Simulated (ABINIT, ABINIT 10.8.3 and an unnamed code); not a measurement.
**BAs (F-43m): one GW calculation in two programs**

Aim: repeat a many-body step on BAs (F-43m) in a second program.

Calculated with ABINIT 10.8.3 and the unnamed code; PBE and many-body steps on it, plane waves.

## Step 1: Starting point

Symmetry: F-43m, No. 216, cubic system. The conventional cell has a = 4.777 Å, b = 4.777 Å, c = 4.777 Å, α = 90.00°, β = 90.00°, γ = 90.00°. Nearest to B lie 4 As at 2.07 Å. As has 4 B at 2.07 Å nearest. Farther neighbours are not listed.

The cell and positions come from the Crystallography Open Database and are kept as given unless a step says otherwise.

## Step 2: Empty states on the mesh, 6×6×6 mesh, 516 bands

This step: ABINIT 10.8.3; DFT, PBE, plane waves, norm-conserving pseudopotentials.

The sums over transitions need many empty states on a uniform mesh; this step solves for them.

run.abi

```
acell 3*1.0 Angstrom
rprim 
  -0.000000000000 2.388500000000 2.388500000000
  2.388500000000 -0.000000000000 2.388500000000
  2.388500000000 2.388500000000 -0.000000000000
ntypat 2
znucl 5 33
natom 2
typat 1 2
xred 
  0.000000000000 0.000000000000 0.000000000000
  0.250000000000 0.250000000000 0.250000000000
pp_dirpath "pseudos"
pseudos "B.upf, As.upf"
ecut 44
ngkpt 6 6 6
nshiftk 1
shiftk 0 0 0
kptopt 1
chksymbreak 0
irdden 1
istwfk *1
nband 516
prtvol 0
optdriver 6
gwr_task "HDIAGO"
paral_kgb 0
occopt 1
indata_prefix "in"
outdata_prefix "out"
tmpdata_prefix "tmp"
```

On the command line:

```sh
$ OMP_NUM_THREADS=1 mpirun -n 4 abinit run.abi > log
```

Numbers of over 12 decimals in the logs are rounded to 6 here.

What it wrote:

```text
.Version 10.8.3 of ABINIT. v10.8.2 released Aug 2026.

 Symmetries : space group F-4 3 m (#216); Bravais cF (face-center cubic)
[... echo of the input left out ...]
== DATASET  1 ==================================================================
-   mpi_nproc: 4, omp_nthreads: 1 (-1 if OMP is not activated)

--- !DatasetInfo
iteration_state: {dtset: 1, }
dimensions: {natom: 2, nkpt: 16, mband: 516, nsppol: 1, nspinor: 1, nspden: 1, mpw: 2637, }
cutoff_energies: {ecut:  44.0, pawecutdg:  -1.0, }
[...]
Indirect band gap semiconductor
 Fundamental gap:     1.293 (eV)
   VBM:     7.999 (eV) at k: [ 0.0000E+00,  0.0000E+00,  0.0000E+00]
   CBM:     9.292 (eV) at k: [ 3.3333E-01,  3.3333E-01,  0.0000E+00]
 Direct gap:         3.289 (eV) at k: [ 0.0000E+00,  0.0000E+00,  0.0000E+00]

== END DATASET(S) ==============================================================
================================================================================

 -outvars: echo values of variables after computation  --------
           etotal      0.0000000000E+00
            nband         516
             nkpt          16
          spgroup         216
 [... the other variables as echoed above ...]

 Calculation completed.
```

Numbers from this step:

```
gap                                                           : 1.293 eV
k of the valence top                                          : 0, 0, 0
k of the conduction bottom                                    : 0.3333, 0.3333, 0
least direct gap                                              : 3.289 eV
k points computed                                             : 16
lowest point of the top converged band, above the valence top : 374.9317 eV
```

On this mesh the gap is 1.293 eV.

The density comes from a self-consistent run that is not shown.

## Step 3: Screening, 6×6×6 mesh, 214 bands, screening to 283 eV

The RPA dielectric matrix is built and inverted for each q.

This step: RPA screening on PBE, plane waves, norm-conserving pseudopotentials.

run.abi, as its differences from that of step 2:

```diff
@@ -20,10 +20,11 @@
 chksymbreak 0
-irdden 1
 istwfk *1
-nband 516
-prtvol 0
-optdriver 6
-gwr_task "HDIAGO"
-paral_kgb 0
 occopt 1
+irdwfk 1
+optdriver 3
+nband 214
+ecuteps 10.4
+inclvkb 2
+awtr 1
+symchi 1
 indata_prefix "in"
```

What it wrote:

```text
.Version 10.8.3 of ABINIT. v10.8.2 released Aug 2026.

 Symmetries : space group F-4 3 m (#216); Bravais cF (face-center cubic)
[... echo of the input left out ...]
== DATASET  1 ==================================================================
-   mpi_nproc: 4, omp_nthreads: 1 (-1 if OMP is not activated)

--- !DatasetInfo
iteration_state: {dtset: 1, }
dimensions: {natom: 2, nkpt: 16, mband: 214, nsppol: 1, nspinor: 1, nspden: 1, mpw: 2637, }
cutoff_energies: {ecut:  44.0, pawecutdg:  -1.0, }
electrons: {nelect:   2.60000000E+01, charge:   0.00000000E+00, occopt:   1.00000000E+00, tsmear:   1.00000000E-02, }

 SCREENING: Calculation of the susceptibility and dielectric matrices

 Based on a program developped by R.W. Godby, V. Olevano, G. Onida, and L. Reining.
 Incorporated in ABINIT by V. Olevano, G.-M. Rignanese, and M. Torrent.
.Using double precision arithmetic ; gwpc =  8

[... cell and pseudopotentials left out ...]
--------------------------------------------------------------------------------

 ==== K-mesh for the wavefunctions ====
 Number of points in the irreducible wedge :    16
[... list of points left out ...]
 Together with 24 symmetry operations and time-reversal symmetry
 yields   216 points in the full Brillouin Zone.

 ==== Q-mesh for the screening function ====
 Number of points in the irreducible wedge :    16
[... list of points left out ...]
 Together with 24 symmetry operations and time-reversal symmetry
 yields   216 points in the full Brillouin Zone.

 setmesh: FFT mesh size selected  =    27x   27x   27
          total number of points  =        19683

 vcoul_init : cutoff-mode = AUXILIARY_FUNCTION
 q-points for optical limit:   1
     1)      0.000010    0.000020    0.000030

- screening: taking advantage of time-reversal symmetry
- Maximum band index for partially occupied states nbvw = 13
- Remaining bands to be divided among processors   nbcw = 201
- Number of bands treated by each node ~50

 Number of electrons calculated from density =   26.0000; Expected =   26.0000
 average of density, n =  0.141374
 r_s =    1.1908
 omega_plasma =   36.2695 [eV]

 calculating chi0 at frequencies [eV] :
  1    0.000000E+00    0.000000E+00
  2    0.000000E+00    3.626946E+01

--------------------------------------------------------------------------------
  q-point number  1        q = ( 0.000000, 0.000000, 0.000000) [r.l.u.]
--------------------------------------------------------------------------------
[... chi0 elements left out ...]
 For q-point:  0.000010 0.000020 0.000030
  dielectric constant =  10.5140
  dielectric constant without local fields =  11.5163

  Average fulfillment of the sum rule on Im[epsilon] for q-point    1 :     70.17  [%]
[... wings left out ...]
  q-point number  2        q = ( 0.166667, 0.000000, 0.000000) [r.l.u.]
--------------------------------------------------------------------------------
[... chi0 elements left out ...]
  Average fulfillment of the sum rule on Im[epsilon] for q-point    2 :     80.59  [%]

 [... 14 further q-points ...]
```

Numbers from this step:

* ε∞ with local fields, on this mesh, along the program's q direction: 10.51
* the same without local fields: 11.52
* plasma frequency: 36.27 eV
* plane waves in the screening matrix: 283

Local fields lower ε∞ by 9 %.

## Step 4: ABINIT, norm-conserving, Godby-Needs plasmon pole

The self-energy is evaluated for the states that the input lists, and the levels follow from it, in one-shot runs by the linearised quasiparticle equation.

This step: G0W0 on PBE, plane waves, norm-conserving pseudopotentials.

run.abi, as its differences from that of step 3:

```diff
@@ -23,8 +23,17 @@
 irdwfk 1
-optdriver 3
+optdriver 4
 nband 214
+gwcalctyp 0
+ecutsigx 44
+symsigma 1
+nkptgw 2
+kptgw 
+  0.0000000000 0.0000000000 0.0000000000
+  0.3333333333 0.3333333333 0.0000000000
+bdgw 
+  11 16
+  12 15
 ecuteps 10.4
-inclvkb 2
-awtr 1
-symchi 1
+irdscr 1
+ppmodel 1
 indata_prefix "in"
```

What it wrote:

```text
.Version 10.8.3 of ABINIT. v10.8.2 released Aug 2026.

 Symmetries : space group F-4 3 m (#216); Bravais cF (face-center cubic)
[... echo of the input left out ...]
== DATASET  1 ==================================================================
-   mpi_nproc: 4, omp_nthreads: 1 (-1 if OMP is not activated)

--- !DatasetInfo
iteration_state: {dtset: 1, }
dimensions: {natom: 2, nkpt: 16, mband: 214, nsppol: 1, nspinor: 1, nspden: 1, mpw: 2637, }
cutoff_energies: {ecut:  44.0, pawecutdg:  -1.0, }
electrons: {nelect:   2.60000000E+01, charge:   0.00000000E+00, occopt:   1.00000000E+00, tsmear:   1.00000000E-02, }

 SIGMA: Calculation of the GW corrections

 Based on a program developped by R.W. Godby, V. Olevano, G. Onida, and L. Reining.
 Incorporated in ABINIT by V. Olevano, G.-M. Rignanese, and M. Torrent.
.Using double precision arithmetic ; gwpc =  8

[... cell and pseudopotentials left out ...]
--------------------------------------------------------------------------------

 ==== K-mesh for the wavefunctions ====
 Number of points in the irreducible wedge :    16
[... list of points left out ...]
 Together with 24 symmetry operations and time-reversal symmetry
 yields   216 points in the full Brillouin Zone.

 ==== Q-mesh for screening function ====
 Number of points in the irreducible wedge :    16
[... list of points left out ...]
 Together with 24 symmetry operations and time-reversal symmetry
 yields   216 points in the full Brillouin Zone.

 vcoul_init : cutoff-mode = AUXILIARY_FUNCTION
 q-points for optical limit:   1
     1)      0.000010    0.000020    0.000030
 setmesh: FFT mesh size selected  =    40x   40x   40
          total number of points  =        64000

 Number of electrons calculated from density =   26.0000; Expected =   26.0000
 average of density, n =  0.141374
 r_s =    1.1908
 omega_plasma =   36.2695 [eV]

 === KS Band Gaps ===
  >>>> For spin  1
   Minimum direct gap =   3.2894 [eV], located at k-point      :   0.0000  0.0000  0.0000
   Fundamental gap    =   1.2928 [eV], Top of valence bands at :   0.0000  0.0000  0.0000
                                       Bottom of conduction at :   0.3333  0.3333  0.0000
 SIGMA fundamental parameters:
 PLASMON POLE MODEL  1
 number of plane-waves for SigmaX                 2637
 number of plane-waves for SigmaC and W            283
 number of plane-waves for wavefunctions          2637
 number of bands                                   214
 number of independent spin polarizations            1
 number of spinorial components                      1
 number of k-points in IBZ                          16
 number of q-points in IBZ                          16
 number of symmetry operations                      24
 number of k-points in BZ                          216
 number of q-points in BZ                          216
 number of frequencies for dSigma/dE                 9
 frequency step for dSigma/dE [eV]                0.25
 number of omega for Sigma on real axis              0
 max omega for Sigma on real axis  [eV]           0.00
 zcut for avoiding poles [eV]                     0.10

 EPSILON^-1 parameters (SCR file):
 dimension of the eps^-1 matrix on file            283
 dimension of the eps^-1 matrix used               283
 number of plane-waves for wavefunctions          2637
 number of bands                                   214
 number of q-points in IBZ                          16
 number of frequencies                               2
 number of real frequencies                          1
 number of imag frequencies                          1

 matrix elements of self-energy operator (all in [eV])

 Perturbative Calculation

--- !SelfEnergy_ee
iteration_state: {dtset: 1, }
kpoint     : [   0.000,    0.000,    0.000, ]
spin       : 1
KS_gap     :    3.289
QP_gap     :    4.159
Delta_QP_KS:    0.870
data: !SigmaeeData |
     Band     E0 <VxcDFT>   SigX SigC(E0)      Z dSigC/dE  Sig(E)    E-E0       E
       11   7.999 -14.188 -15.543   0.502   0.807  -0.239 -14.876  -0.688   7.310
       12   7.999 -14.188 -15.543   0.502   0.807  -0.239 -14.876  -0.688   7.310
       13   7.999 -14.188 -15.543   0.502   0.807  -0.239 -14.876  -0.688   7.310
       14  11.288 -13.053  -8.369  -4.460   0.810  -0.235 -12.871   0.181  11.469
       15  11.288 -13.053  -8.369  -4.460   0.810  -0.235 -12.871   0.181  11.469
       16  11.288 -13.053  -8.369  -4.460   0.810  -0.235 -12.871   0.181  11.469

--- !SelfEnergy_ee
iteration_state: {dtset: 1, }
kpoint     : [   0.333,    0.333,    0.000, ]
spin       : 1
KS_gap     :    4.744
QP_gap     :    5.570
Delta_QP_KS:    0.826
data: !SigmaeeData |
     Band     E0 <VxcDFT>   SigX SigC(E0)      Z dSigC/dE  Sig(E)    E-E0       E
       12   4.547 -13.197 -16.027   1.731   0.797  -0.255 -14.072  -0.875   3.672
       13   4.547 -13.197 -16.027   1.731   0.797  -0.255 -14.072  -0.875   3.672
       14   9.292 -11.657  -7.564  -4.153   0.817  -0.224 -11.706  -0.049   9.242
       15  11.154 -11.166  -6.440  -4.744   0.816  -0.225 -11.181  -0.015  11.138

== END DATASET(S) ==============================================================
================================================================================

 -outvars: echo values of variables after computation  --------
           etotal      0.0000000000E+00
            nband         214
             nkpt          16
          spgroup         216
 [... the other variables as echoed above ...]

 Calculation completed.
```

Numbers from this step:

```yaml
g0w0_gap_on_the_points_computed: 1.932 eV
starting_gap_on_the_mesh: 1.293 eV
k_of_the_valence_top: 0, 0, 0
k_of_the_conduction_bottom: 0.3333, 0.3333, 0
z_at_the_valence_top: 0.807
z_at_the_conduction_bottom: 0.817
least_direct_g0w0_gap_on_the_computed_points: 4.159 eV
```

The gap on the mesh goes from 1.29 eV to 1.93 eV, a correction of +0.64 eV.

## Step 5: unnamed code, norm-conserving, Godby-Needs plasmon pole

This step: unnamed code; G0W0 on PBE, plane waves, norm-conserving pseudopotentials.

G0W0 replaces the xc potential by the self-energy, built once from these orbitals. Only a window of levels is corrected, while the sums run over the empty bands that the input names.

input.yaml

```yaml
crystal:
  lattice:
    - [0.0, 2.3885, 2.3885]
    - [2.3885, 0.0, 2.3885]
    - [2.3885, 2.3885, 0.0]
  atoms:
    - { symbol: B, position: [0.0, 0.0, 0.0] }
    - { symbol: As, position: [0.25, 0.25, 0.25] }
kpoints:
  mp_grid: { grid: [6, 6, 6] }
hamiltonian:
  xc: pbe
  pseudopotentials: { kind: nc, accuracy: stringent }
scf:
  occupations: { method: fixed }
gw:
  n_empty_bands: 201
  ecut_chi: 283.0
  qp_bands: [v2, c2]
  qp_kpoints: [[0.0, 0.0, 0.0], [0.3333333333333, 0.3333333333333, 0.0]]
  screening: { model: godby_needs }
  pair_densities: pseudo
  plasmon_pole_fit_frequency: 36.2695
basis:
  ecutwfc: 1197.3
```

On the command line:

```sh
$ dft run input.yaml --threads 4 --pin off --max-ram 14745MiB --backend cpu --events-out ev --progress --plain --runs-dir out
```

What it wrote:

```text
Warning: basis.ecutwfc = 1197.3 eV is below the records' recommended 1414.992085 eV, and the density's cutoff is lower with it unless basis.ecutrho_ratio is high enough to keep the records' density cutoff: compare with a run at a higher cutoff
Warning: basis.ecutrho_ratio 4 (ecutrho = 4789.2 eV, dense FFT grid 40×40×40): the grid does not resolve the core-correction charge of As (measure 0.14 e/Å^2.5); warned from 0.08. The energy and each atom's force then go with where the atoms sit on the grid: [figures from the program's tests cut] If this deck is also warned that a cutoff or its ratio is below what is recommended, mend that before anything below. First try basis.xc_grid, which is 1 on this run (the dense grid itself), where it is not refused (2, then 3). Above 1 the core-correction charge is laid on the exchange–correlation grid, and this warning is never given, whether or not the level is enough: [rest of the remark cut]
Engine: dft, x86_64-unknown-linux-gnu
Pseudopotentials: kind: nc
Pseudopotential: B, nc, valence charge 3, recommended cutoff 1034.032677 eV (normal), B.nc.paw (PseudoDojo's, or run here from an input of PseudoDojo's; its table is named by hamiltonian.pseudopotentials.accuracy)
Pseudopotential: As, nc, valence charge 23, recommended cutoff 1414.992085 eV (normal), As.nc.paw (PseudoDojo's, or run here from an input of PseudoDojo's; its table is named by hamiltonian.pseudopotentials.accuracy)
Functional definition: PBE
  parameter kappa = 0.804
  parameter beta = 0.066725
  exchange = pbe_x(kappa = kappa, mu = beta*pi^2/3)
  correlation = pbe_c(beta = beta)
Crystal: 2 atoms, lattice volume = 27.252 Å³
Basis set: ecut = 1197.3 eV, 2637 PW (Γ)
Bands: 17, of which v1, the nominal top of the filled ones, is band 13 counted from 1 (12 counted from 0)
Symmetry: 24 space group operations
Space group: F-43m (ITA 216), of the structure as read, at distance tolerance 3.0e-5 Å
k-points: 16 of 216 (time reversal used)
Non-local potential: B, projectors of the file, l = 0: 2, l = 1: 2
Non-local potential: As, projectors of the file, l = 0: 2, l = 1: 2, l = 2: 2
Initial density: superposition of atomic densities (chi_scale 0.1, normalization cell, long waves kept (reshape's long-wave potential 0.00 eV rms))
Initial wavefunctions: pseudopotential atomic-orbital guess
Functional: x = pbe(κ = 0.804, μ = 0.219515), c = pbe(β = 0.066725)
SCF iter   1: F=—  HF=-8387.004524 eV  |F-HF|=—  |Δ(HF+E_count)|=         —  Δρ=8.02e-2  dr2=2.25e0  ethr=3.10e-3  ⟨swp⟩=4.8  Hψ=1205  notcnv=0  defer=26
preconditioner: auto → none  [insulator: Δε(μ)=1.828 eV  Ē_g=12.447 eV  n_scr=14 (ndim 8)  ℏωp=20.1 eV  f_vac=0.000  ε∞_Penn≈3.6]
SCF iter   2: F=—  HF=-8386.371107 eV  |F-HF|=—  |Δ(HF+E_count)|=   6.33e-1  Δρ=2.82e-2  dr2=1.68e-1  ethr=3.10e-3  ⟨swp⟩=3.0  Hψ=533  notcnv=0  defer=23
SCF iter   3: F=—  HF=-8386.337913 eV  |F-HF|=—  |Δ(HF+E_count)|=   3.32e-2  Δρ=1.19e-2  dr2=2.38e-2  ethr=6.47e-4  ⟨swp⟩=2.8  Hψ=376  notcnv=0  defer=27
SCF iter   4: F=—  HF=-8386.337170 eV  |F-HF|=—  |Δ(HF+E_count)|=   7.43e-4  Δρ=3.72e-3  dr2=2.37e-3  ethr=9.15e-5  ⟨swp⟩=2.0  Hψ=318  notcnv=0  defer=26
SCF iter   5: F=—  HF=-8386.337281 eV  |F-HF|=—  |Δ(HF+E_count)|=   1.11e-4  Δρ=5.01e-4  dr2=3.81e-5  ethr=9.11e-6  ⟨swp⟩=2.1  Hψ=373  notcnv=0  defer=28
SCF iter   6: F=—  HF=-8386.337302 eV  |F-HF|=—  |Δ(HF+E_count)|=   2.10e-5  Δρ=1.14e-4  dr2=1.91e-6  ethr=1.47e-7  ⟨swp⟩=2.6  Hψ=413  notcnv=0  defer=26
SCF iter   7: F=-8386.337302 eV  HF=-8386.337302 eV  |F-HF|=1.97e-8  |Δ(HF+E_count)|=   5.37e-7  Δρ=2.05e-5  dr2=4.87e-8  ethr=3.85e-10  ⟨swp⟩=6.2  Hψ=1377  notcnv=0
SCF 1 converged in 7 iterations: F = -8386.337302 eV  dr2 = 4.87e-8
NSCF: frozen V_eff on 16 k-points
G₀W₀ screening: q 1/16
[... further progress lines ...]
NSCF: frozen V_eff on 1 k-points
NSCF: frozen V_eff on 1 k-points
SCF converged after 7 iterations
Free energy (F): -8386.337302 eV
Harris-Foulkes:  -8386.337302 eV  (|F-HF|=1.97e-8)
Internal energy: -8386.337302 eV  (E = F + TS)
E sigma→0 (E₀):  -8386.337302 eV
Fermi energy:    12.170586 eV
--- Per-component energies (eV) ---
  E_band       = -1239.176235
  E_kinetic    = 3764.928047
  E_local      = -8760.684641  (includes V_loc(G=0)·N_el)
  E_nonlocal   = -2107.749252
  E_hartree    = 3388.174223
  E_xc         = -786.503178
  E_vxc        = -912.019304  (∫ρ·V_xc dr)
  E_ewald      = -3884.502502
  E_smearing   = -0.000000  (= −TS)
  E_closure    = 0.000000  (closes the sum)
  Σ components = -8386.337302   (vs F -8386.337302, Δ=0.00e0)
--- Band table (eV; the first three rows and the last of 16) ---
  k-point 0: bands = [... 9 lower, -3.2326, 12.1706, 12.1706, 12.1706, 15.4578, 15.4578, 15.4578, 16.8517]
  k-point 1: bands = [... 9 lower, -2.7799, 9.2164, 11.4905, 11.4905, 15.4795, 16.3474, 16.3474, 18.8258]
  k-point 2: bands = [... 9 lower, -1.5147, 5.4378, 10.6570, 10.6570, 15.0421, 17.0207, 17.0207, 20.8743]
  k-point 15: bands = [... 9 lower, 1.0623, 3.9797, 7.0258, 7.2207, 15.9675, 16.1746, 20.8524, 21.0852]
--- G₀W₀: ω_p = 36.2695 eV, 216 q-points, 201 empty bands' worth ---
  eigenvalues of the whole cell's RPA ε∞ on this k-mesh (on a slab, of 1 + 4πα/V) = 10.5180, 10.5180, 10.5180; static W/v taken at q = 0 is 0.095075
  GN-PPA: 7349064/18741591 pairs with Re ω̃² < 0 across q-mesh
  bands read: the sum over 214 bands ends inside a degenerate multiplet in 1 slot, whose members it reads at an even weight; the widest, k=0: bands 214 to 216 (counted from 1) at 1/3 each
    ik  band        ε_KS         Σx   Σc(E_QP)       V_xc       Z   E_QP_lin       E_QP  E_QP is
     0    12     12.1706   -15.6028     0.7023   -14.1877  0.8066    11.4561    11.4578  root
     0    13     12.1706   -15.6028     0.7023   -14.1877  0.8066    11.4561    11.4578  root
     0    14     15.4578    -8.3992    -4.4969   -13.0518  0.8094    15.6137    15.6135  root
     0    15     15.4578    -8.3992    -4.4969   -13.0518  0.8094    15.6137    15.6135  root
     9    12      8.7178   -16.0817     1.9892   -13.1969  0.7959     7.8181     7.8222  root
     9    13      8.7178   -16.0817     1.9892   -13.1969  0.7959     7.8181     7.8222  root
     9    14     13.4616    -7.5814    -4.1286   -11.6573  0.8162    13.4089    13.4089  root
     9    15     15.3234    -6.4563    -4.7280   -11.1656  0.8156    15.3047    15.3047  root
```

Run time: 69 s. Hardware: 4 threads; peak memory 1.3 GiB; 4.2 min of CPU time.

Numbers from this step:

* G0W0 gap on the points computed: 1.951 eV
* starting gap on the mesh: 1.291 eV
* Z at the valence top: 0.8066
* Z at the conduction bottom: 0.8162
* k of the valence top: 0, 0, 0
* k of the conduction bottom: 0, 0.3333, 0.3333
* gap by the linearised equation: 1.953 eV

Against G0W0 in ABINIT (6×6×6 mesh, 214 bands, screening to 283 eV, Godby-Needs plasmon pole), the gap moves by +0.019 eV.

(Part 1 of 2 ends here.)

[Paths, hosts, dates, memory and timing lines, banners, echoed tables and standing remarks are left out of the program output.]

[Logs are printed without paths, hosts, clocks, repeated set-up lines and the standing remarks that a program may print on its own settings, such as how far it seeks lower states.]

[Runs of the session that timed out or met a known fault of the program may be left out.]

[Hosts, paths, dates, database ids (printed as entryN), source tags and the programs' standing remarks are cut or masked in the printed files.]

[G0W0 gaps are taken among the corrected bands and points alone; a level outside them can change the order at an edge.]

[Where the unnamed code stands beside ABINIT at settings called matched, ABINIT's density can come from a denser mesh and the files from another edition; pairs whose starting gaps differed by over 0.03 eV were left out, so agreement reads better than it is.]
